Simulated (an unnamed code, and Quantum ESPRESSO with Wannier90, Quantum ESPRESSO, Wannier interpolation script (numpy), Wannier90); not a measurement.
## YHg in the unnamed code and in Quantum ESPRESSO with Wannier90

The same cell of YHg goes through two programs. Which numbers are robust?

Method: PBE, plane waves, spinors with spin–orbit coupling; Wannier interpolation on the unnamed code's states, and Quantum ESPRESSO with Wannier90.

## 1. The structure

The structure is cubic, space group Pm-3m (No. 221). The conventional cell has a = 3.680 Å, b = 3.680 Å, c = 3.680 Å, α = 90.00°, β = 90.00°, γ = 90.00°. Nearest to Y lie 8 Hg at 3.19 Å. Nearest to Hg lie 8 Y at 3.19 Å. Farther neighbours are not listed.

Coordinates:

```cif
data_structure
_symmetry_space_group_name_H-M 'Pm-3m'
_symmetry_Int_Tables_number 221
_cell_length_a 3.6800
_cell_length_b 3.6800
_cell_length_c 3.6800
_cell_angle_alpha 90.000
_cell_angle_beta 90.000
_cell_angle_gamma 90.000
_cell_volume 49.84
loop_
_atom_site_label
_atom_site_type_symbol
_atom_site_symmetry_multiplicity
_atom_site_Wyckoff_symbol
_atom_site_fract_x
_atom_site_fract_y
_atom_site_fract_z
_atom_site_occupancy
Y1 Y 1 b 0.50000 0.50000 0.50000 1
Hg1 Hg 1 a 0.00000 0.00000 0.00000 1
```

The cell is taken from the Crystallography Open Database. 

## 2. SCF on spinors, the unnamed code

Without spin–orbit coupling the spin Hall conductivity of a non-magnetic crystal vanishes, so the run uses two-component states. It also sets the energy scale for the windows of the Wannier step. A path through the zone is solved too, as a test for the model.

The input, input.yaml:

```yaml
crystal:
  lattice:
    - [3.68, 0.0, 0.0]
    - [0.0, 3.68, 0.0]
    - [0.0, 0.0, 3.68]
  atoms:
    - { symbol: "Y", position: [0.5, 0.5, 0.5] }
    - { symbol: Hg, position: [0.0, 0.0, 0.0] }
kpoints:
  mp_grid: { grid: [6, 6, 6] }
  band_path:
    path:
      - [0.0, 0.0, 0.0]
      - [0.0, 0.5, 0.0]
      - [0.5, 0.5, 0.0]
      - [0.0, 0.0, 0.0]
      - [0.5, 0.5, 0.5]
      - [0.0, 0.5, 0.0]
    npoints: 15
scf:
  occupations: { method: fermi_dirac, width: 0.05 }
  n_extra_bands: 23
  max_iter: 120
hamiltonian:
  xc: pbe
magnetization:
  noncollinear: true
  spin_orbit: true
output:
  write_bands: true
  eigenvalues: true
checkpoint:
  write: ck
```

Launch:

```sh
dft run input.yaml --threads 2 --pin off --max-ram 6144MiB --backend cpu --events-out ev --progress --plain --runs-dir out
```

Numbers of over 12 decimals in the logs are rounded to 6 here.

Log:

```text
scf.n_extra_bands = 23 over 31 filled bands (N_el = 31.0): the run solves 54 bands
Engine: dft, aarch64-unknown-linux-gnu
Pseudopotentials: kind: paw_fr
Pseudopotential: Y, paw_fr, valence charge 11, recommended cutoff 420 eV (normal), Y.paw#standard-fr
Pseudopotential: Hg, paw_fr, valence charge 20, recommended cutoff 420 eV (normal), Hg.paw#standard-fr
Functional definition: PBE
[...]
k-point 0: bands = [... 27 lower, 7.4932, 14.2108, 14.2108, 14.2108, 14.2108, 17.3103, 17.3103, 17.7036, ... 19 higher]
  k-point 1: bands = [... 27 lower, 7.4794, 13.8938, 13.8938, 14.1458, 14.1458, 16.0968, 16.0968, 16.5584, ... 19 higher]
  k-point 2: bands = [... 27 lower, 7.7472, 12.0631, 12.0631, 14.0097, 14.0097, 15.1495, 15.1495, 15.4873, ... 19 higher]
  k-point 19: bands = [... 27 lower, 11.4695, 12.0816, 12.0816, 12.1362, 12.1362, 12.1362, 12.1362, 18.8112, ... 19 higher]
[key lines of the parts left out:]
SCF converged after 8 iterations
Magnetization: |M| = 0.0000 μB,  M = (+0.0000, +0.0000, +0.0000) μB
Free energy (F): -17704.641878 eV
Fermi energy:    13.971763 eV
```

Elapsed: 19 s, on 2 threads of Arm Neoverse V1, shared host; peak memory 0.49 GiB; 38 s of CPU time.

Read from the output:

```yaml
fermi_energy: 13.97 eV
```

The run, held to time reversal, converged; its Fermi energy lies at 13.97 eV on this program's zero.

## 3. Overlaps and projections

Hall sums need up to millions of k-points, far too many to solve directly. Wannier functions carry the Hamiltonian from a coarse mesh to any point. States in the frozen window are kept exactly on the mesh, and the wide outer window gives the s and p orbitals states to project on.

Trial orbitals: Y 5s, Y 5p, Y 4d, Hg 6s, Hg 6p and Hg 5d (36 spinor functions). The windows are counted from the Fermi energy of the run before: outer to 29.2 eV above it, frozen to 3.0 eV.

input.yaml, the sections that differ from step 2:

```yaml
kpoints:
  mp_grid: { grid: [6, 6, 6] }
checkpoint:
  read: ck
output:
  wannier:
    kmesh: [4, 4, 4]
    projections:
      - { species: "Y", l: s, shell: 5 }
      - { species: "Y", l: p, shell: 5 }
      - { species: "Y", l: d, shell: 4 }
      - { species: Hg, l: s, shell: 6 }
      - { species: Hg, l: p, shell: 6 }
      - { species: Hg, l: d, shell: 5 }
    seedname: w
    disentanglement: { window: [5.25, 43.13], frozen_window: [5.25, 16.97] }
# crystal, scf, hamiltonian, magnetization: as in step 2
```

Log:

```text
Y: the file doesn't list 5p, so it is added from the neutral free atom; the dataset's partial waves leave at most 1.2e-3 of an orbital's norm unspanned inside its sphere
Hg: the file doesn't list 6p, so it is added from the neutral free atom; the dataset's partial waves leave at most 1.8e-3 of an orbital's norm unspanned inside its sphere
[...]
Crystal: 2 atoms, lattice volume = 49.836 Å³
[...]
k-point 0: bands = [... 27 lower, 7.4932, 14.2108, 14.2108, 14.2108, 14.2108, 17.3103, 17.3103, 17.7036, ... 19 higher]
  k-point 1: bands = [... 27 lower, 7.4794, 13.8938, 13.8938, 14.1458, 14.1458, 16.0968, 16.0968, 16.5584, ... 19 higher]
  k-point 2: bands = [... 27 lower, 7.7472, 12.0631, 12.0631, 14.0097, 14.0097, 15.1495, 15.1495, 15.4873, ... 19 higher]
  k-point 19: bands = [... 27 lower, 11.4695, 12.0816, 12.0816, 12.1362, 12.1362, 12.1362, 12.1362, 18.8111, ... 19 higher]
[key lines of the parts left out:]
SCF converged after 2 iterations
Magnetization: |M| = 0.0000 μB,  M = (+0.0000, +0.0000, +0.0000) μB
Free energy (F): -17704.641878 eV
Fermi energy:    13.971759 eV
```

The job ended after 35 s (2 threads; peak memory 0.74 GiB).

The run warns that some states missed the solver's threshold; the test on the path below shows whether that reached the model.

The run wrote the overlaps, projections and energies for the next step.

## 4. Berry-phase sums

Now the model is summed over the zone. Several meshes show the convergence; the finer ones use the symmetry of the state to skip equivalent points.

A script picks the subspace from the projections, lowers the spread by a short descent, and takes spin and orbital operators from the orthonormalised projections. Pairs of states closer than 0.02 eV are damped in the spin and orbital sums (the key broadening serves the optics alone). Meshes are rounded to multiples of the Wannier mesh, and the results are averaged over the point group, which imposes its zeros and equalities. The tops of the windows are set anew from the energies on the Wannier mesh. The key l_leaves_out drops the listed p shells from the orbital operator. 

The input, berry.in:

```
seed = w
model = projections
fermi_energy = 13.97176
temperature = 100
threads = 2
electrons = 15
meshes = 20 20 20  44 44 44  68 68 68
reduce_mesh = true
outer_window = 5.25 41.90
frozen_window = 5.25 16.97
subspace_iterations = 15
spread_steps = 150
start = atomic
l_leaves_out = 2 5  # p shells of the metals
broadening = 0.05
bands_file = bands.tsv
path = 0 0 0  0 0.5 0  0.5 0.5 0  0 0 0  0.5 0.5 0.5  0 0.5 0
check_window = 1.5
```

Launch:

```sh
python berry.py berry.in
```

Log:

```text
Wannier interpolation of Berry-phase quantities

 bands 88, functions 36, k-points 64 (4 4 4), neighbours 6
 states in the outer window: 62 to 70; frozen: 16 to 22
 subspace: Omega_I = 37.9089 A^2 after 15 iterations; least singular value of the projections 8.97e-02; spread descent 150 steps; share on the trial orbitals 0.9887
 total spread 46.4902 A^2
   n      centre (A)                     spread (A^2)
   1    2.8227    1.8400    1.8399     1.6037
   2    0.8575    1.8399    1.8400     1.6037
   3    1.8400    1.8400    2.8225     1.6038
   4    1.8400    1.8400    0.8575     1.6039
   5    0.8574    1.8397    1.8400     1.6037
   6    2.8226    1.8405    1.8400     1.6038
[...]
sums are averaged over 96 operations of the point group (48 with time reversal)
 Fermi level of the model for 15 electrons at 100 K: 13.9293 eV (-43 meV from the typed one)

 bands on the path within 1.5 eV of the Fermi level: miss against the run's own, r.m.s. 25.0 meV, largest 83 meV (716 levels)
 model ready after 18 s

 anomalous Hall conductivity at the Fermi level (S/cm)
   mesh            T = 0: yz          zx          xy    |  T: yz          zx          xy       seconds   points summed
   20   20   20          0.0         0.0         0.0  |         0.0         0.0         0.0      11.7      8000
   44   44   44          0.0         0.0         0.0  |         0.0         0.0         0.0       5.3      3584
   68   68   68          0.0         0.0         0.0  |         0.0         0.0         0.0      15.2     10560
 mesh 20 20 20: spin Hall z:xy x:yz y:zx     314.8     314.8     314.8; orbital    1395.0    1395.0    1395.0; Nernst   0.000   0.000   0.000
 mesh 44 44 44: spin Hall z:xy x:yz y:zx     327.7     327.7     327.7; orbital    1391.4    1391.4    1391.4; Nernst   0.000   0.000   0.000
 mesh 68 68 68: spin Hall z:xy x:yz y:zx     324.1     324.1     324.1; orbital    1395.7    1395.7    1395.7; Nernst   0.000   0.000   0.000
 largest part removed by the averaging on the shifted mesh 20 20 20 (noise of model and mesh): ahc 0, shc 19, ohc 10

 at the Fermi level, T = 100 K: states below 14.998, density of states 1.833 /eV a cell
[...]
plasma energies xx yy zz (eV):    4.118    4.118    4.118
[...]
spin Hall conductivity ((hbar/e) S/cm); rows current, columns field
   x         0.0        0.0        0.0
             0.0        0.0      324.1
             0.0     -324.1        0.0
   y         0.0        0.0     -324.1
             0.0        0.0        0.0
           324.1        0.0        0.0
   z         0.0      324.1        0.0
          -324.1        0.0        0.0
             0.0        0.0        0.0
 orbital (atom-centred) Hall conductivity ((hbar/e) S/cm); rows current, columns field
   x         0.0        0.0        0.0
             0.0        0.0     1395.7
             0.0    -1395.7        0.0
   y         0.0        0.0    -1395.7
             0.0        0.0        0.0
          1395.7        0.0        0.0
   z         0.0     1395.7        0.0
         -1395.7        0.0        0.0
             0.0        0.0        0.0
[...]
done after 51 s
```

It took 51 s on 2 threads; peak memory 0.33 GiB.

Counting electrons on the dense mesh moves the Fermi energy by -43 meV from the typed one; the mesh and smearing of the self-consistent run and the miss of the model all enter. All sums of the script use the moved value.

The model follows the run's bands within 1.5 eV of the Fermi energy to 25 meV r.m.s. and 83 meV at worst, inside the 50 and 400 meV that were set as limits.

On the meshes from coarse to fine the spin Hall component z:xy at 100 K reads 315, 328 and 324 (hbar/e) S/cm. The last step changes it by about 1 %, so at the Fermi energy the sum has settled for this model.

T = 100 K, mesh [68, 68, 68]. Table of spin Hall conductivity, z:xy = x:yz = y:zx by shift of the Fermi energy, zero at the neutral filling:

shift of the Fermi energy (eV), spin Hall conductivity, z:xy = x:yz = y:zx ((hbar/e) S/cm) and a bar from the least value:
```
    -1.50         -7 ##################
    -1.35        -50 #################
    -1.20       -100 ###############
    -1.05       -116 ###############
    -0.95       -112 ###############
    -0.80        -61 #################
    -0.65         16 ###################
    -0.50        109 ######################
    -0.35        250 ###########################
    -0.20        310 #############################
    -0.05        347 ##############################
     0.00        324 #############################
     0.05        241 ##########################
     0.20        -30 ##################
     0.35         39 ####################
     0.50        228 ##########################
     0.65         46 ####################
     0.80        -36 #################
     0.95       -186 #############
     1.05       -258 ##########
     1.20       -336 ########
     1.35       -568 
     1.50       -393 ######
```

## 5. SCF on spinors, Quantum ESPRESSO

The second program starts from the same cell.

The input, scf.in:

```
&control
  calculation = 'scf', prefix = 'w', outdir = './tmp', pseudo_dir = './pseudo'
/
&system
  ibrav = 0, nat = 2, ntyp = 2
  ecutwfc = 61
  occupations = 'smearing', smearing = 'fd', degauss = 0.003675
  nbnd = 55
  noncolin = .true., lspinorb = .true.
/
&electrons
  conv_thr = 1e-09, mixing_beta = 0.4, mixing_mode = 'plain', electron_maxstep = 100
/
CELL_PARAMETERS angstrom
 3.68000000 0.00000000 0.00000000
 0.00000000 3.68000000 0.00000000
 0.00000000 0.00000000 3.68000000
ATOMIC_SPECIES
 Y 1.0 Y.upf
 Hg 1.0 Hg.upf
ATOMIC_POSITIONS crystal
 Y 0.50000000 0.50000000 0.50000000
 Hg 0.00000000 0.00000000 0.00000000
K_POINTS automatic
 6 6 6 0 0 0
```

Launch:

```sh
OMP_NUM_THREADS=1 mpirun -n 2 pw.x -nk 2 -in scf.in > scf.out
```

Log:

```text
[excerpt: banner, timings and solver notes left out]
Program PWSCF v.7.5 starts
     bravais-lattice index     =            0
     lattice parameter (alat)  =       6.9542  a.u.
     unit-cell volume          =     336.3102 (a.u.)^3
     number of atoms/cell      =            2
     number of atomic types    =            2
     number of electrons       =        31.00
     number of Kohn-Sham states=           55
[...]
Called by electrons:
     Called by c_bands:
     Called by *egterg:
     Called by h_psi:
     General routines
     Parallel routines
=------------------------------------------------------------------------------=
   JOB DONE.
=------------------------------------------------------------------------------=
=------------------------------------------------------------------------------=
   JOB DONE.
=------------------------------------------------------------------------------=
[key lines of the parts left out:]
!    total energy              =    -415.40373196 Ry
the Fermi energy is    14.1005 ev
convergence has been achieved in   9 iterations
```

This step gave:

* Fermi energy: 14.10 eV

The run, held to time reversal, converged; its Fermi energy lies at 14.10 eV on this program's zero.

## 6. Non-self-consistent run

This interface needs every point of a uniform mesh, without symmetry, and many empty states for the outer window.

The input, nscf.in:

```
&control
  calculation = 'nscf', prefix = 'w', outdir = './tmp', pseudo_dir = './pseudo', verbosity = 'low'
/
&system
  ibrav = 0, nat = 2, ntyp = 2
  ecutwfc = 61
  occupations = 'smearing', smearing = 'fd', degauss = 0.003675
  nbnd = 90
  noncolin = .true., lspinorb = .true.
  nosym = .true., noinv = .true.
/
&electrons
  conv_thr = 1e-09, mixing_beta = 0.4, mixing_mode = 'plain', electron_maxstep = 100, diago_full_acc = .true.
/
CELL_PARAMETERS angstrom
 3.68000000 0.00000000 0.00000000
 0.00000000 3.68000000 0.00000000
 0.00000000 0.00000000 3.68000000
ATOMIC_SPECIES
 Y 1.0 Y.upf
 Hg 1.0 Hg.upf
ATOMIC_POSITIONS crystal
 Y 0.50000000 0.50000000 0.50000000
 Hg 0.00000000 0.00000000 0.00000000
K_POINTS crystal
64
 0.0000000000 0.0000000000 0.0000000000 0.01562500
 0.0000000000 0.0000000000 0.2500000000 0.01562500
 0.0000000000 0.0000000000 0.5000000000 0.01562500
 ... (the rest of the uniform mesh)
```

Launch:

```sh
OMP_NUM_THREADS=1 mpirun -n 2 pw.x -nk 2 -in nscf.in > nscf.out
```

Log:

```text
[excerpt: banner, timings and solver notes left out]
[banner, memory and clock lines left out]
     bravais-lattice index     =            0
     lattice parameter (alat)  =       6.9542  a.u.
     unit-cell volume          =     336.3102 (a.u.)^3
     number of atoms/cell      =            2
     number of atomic types    =            2
     number of electrons       =        31.00
     number of Kohn-Sham states=           90
     kinetic-energy cutoff     =      61.0000  Ry
     charge density cutoff     =     244.0000  Ry
[...]
28.7170  28.7170  33.3057  33.3057  33.7628  33.7628  34.1302  34.1302
    34.6734  34.6734  34.8225  34.8225  34.8547  34.8547  36.1303  36.1303
    39.6915  39.6915  39.7151  39.7151  41.7884  41.7884  42.1064  42.1064
    43.6384  43.6384  44.6764  44.6764  45.0250  45.0250  45.3098  45.3098
    45.3782  45.3782
     the Fermi energy is    14.0028 ev
     (compare with:    14.1005 eV, computed in scf)
     XML data file, pseudopotentials, collected wavefunctions
```

## 7. The interface to Wannier90

Overlaps between neighbouring points give spreads and the position operator; the spin matrices serve the spin current.

The input, pw2wan.in:

```
&inputpp
  outdir = './tmp', prefix = 'w', seedname = 'w'
  write_mmn = .true., write_amn = .true., write_spn = .true., spn_formatted = .true.
/
```

Launch:

```sh
OMP_NUM_THREADS=1 mpirun -n 2 pw2wannier90.x -in pw2wan.in > pw2wannier90.out
```

Log:

```text
[excerpt: banner, timings and solver notes left out]
[banner, memory and clock lines left out]
     Reading nscf_save data
     ./tmp/w.save/
     IMPORTANT: XC functional enforced from input :
     Exchange-correlation= PBE
                           (   1   4   3   4   0   0   0)
     Any further DFT definition will be discarded
     Please, verify this is what you really want
     Reading collected, re-writing distributed wavefunctions
      Spin CASE ( non-collinear )
  Wannier mode is: standalone
  -----------------
  *** Reading nnkp
  -----------------
[...]
0.500000    0.500000    0.500000  1  1  1    1.000000
[... cut ...]
  *** Compute  A projections
  Number of local k points =       64
  AMN calculated
  ---------------
  *** Compute  M
  ---------------
  Number of local k points =       64
  MMN calculated
  ------------------
  *** Compute  Spin
  ------------------
  Number of local k points =       64
  SPIN calculated
  *** Orbital terms are not computed
  *** SHC terms are not computed
  ----------------
  *** Write bands
  ----------------
  *** Plot info is not printed
  *** Parity info is not printed
  ------------
  *** Stop pp
  ------------
     Internal routines:
     Internal routines:
```

## 8. Wannier90

The subspace is chosen for smoothness across the zone with the frozen states kept; with no localisation steps the functions are the projections of the trial orbitals on that subspace.

The input, w.win:

```
num_wann = 36
num_bands = 74
exclude_bands = 1-16
dis_win_max = 43.76
dis_froz_max = 17.1
dis_num_iter = 100
dis_conv_tol = 1e-7
dis_mix_ratio = 0.8
num_iter = 0
conv_tol = 1e-6
conv_window = 4
num_print_cycles = 50
guiding_centres = true
spinors = true
spn_formatted = true
write_u_matrices = true
begin projections
f=0.500000,0.500000,0.500000:s;p;d
f=0.000000,0.000000,0.000000:s;p;d
end projections
begin unit_cell_cart
ang
 3.68000000 0.00000000 0.00000000
 0.00000000 3.68000000 0.00000000
 0.00000000 0.00000000 3.68000000
end unit_cell_cart
begin atoms_frac
Y 0.50000000 0.50000000 0.50000000
Hg 0.00000000 0.00000000 0.00000000
end atoms_frac
mp_grid = 4 4 4
begin kpoints
 0.0000000000 0.0000000000 0.0000000000
 0.0000000000 0.0000000000 0.2500000000
 0.0000000000 0.0000000000 0.5000000000
 ... (the rest of the uniform mesh)
end kpoints
```

Launch:

```sh
OMP_NUM_THREADS=1 mpirun -n 2 wannier90.x w > wannier90.out
```

Log:

```text
[excerpt: banners, tables of k-points and intermediate centres left out]
                                    SYSTEM
                                    ------
                              Lattice Vectors (Ang)
                    a_1     3.680000   0.000000   0.000000
                    a_2     0.000000   3.680000   0.000000
                    a_3     0.000000   0.000000   3.680000
                   Unit Cell Volume:      49.83603  (Ang^3)
                        Reciprocal-Space Vectors (Ang^-1)
                    b_1     1.707387   0.000000   0.000000
[...]
 All done: wannier90 exiting
```

Read from the output:

- gauge-invariant spread: 37.18 Å²
- diagonal spread: 9.30e-4 Å²
- off-diagonal spread: 26.50 Å²
- total spread: 63.68 Å²

Interpolated by postw90 (geninterp) along a path through the zone, the model misses the run's bands near the Fermi energy by 27 meV r.m.s. (98 meV at most).

[end of part 1 of 2]

[Logs and program files are shortened in this print: banners, set-up blocks, solver, clock and traceback lines can be left out without a mark of their own.]

[Logs are printed without paths, hosts, clocks, repeated set-up lines and the standing remarks that a program may print on its own settings, such as how far it seeks lower states.]

[Hosts, paths, dates, database ids (printed as entryN), source tags and the programs' standing remarks are cut or masked in the printed files.]

[Where a cell is said to come from a database of computed structures, the database is the Materials Project.]

[Lattice constants of own cells that a recipe calls measured were typed without a cited source.]
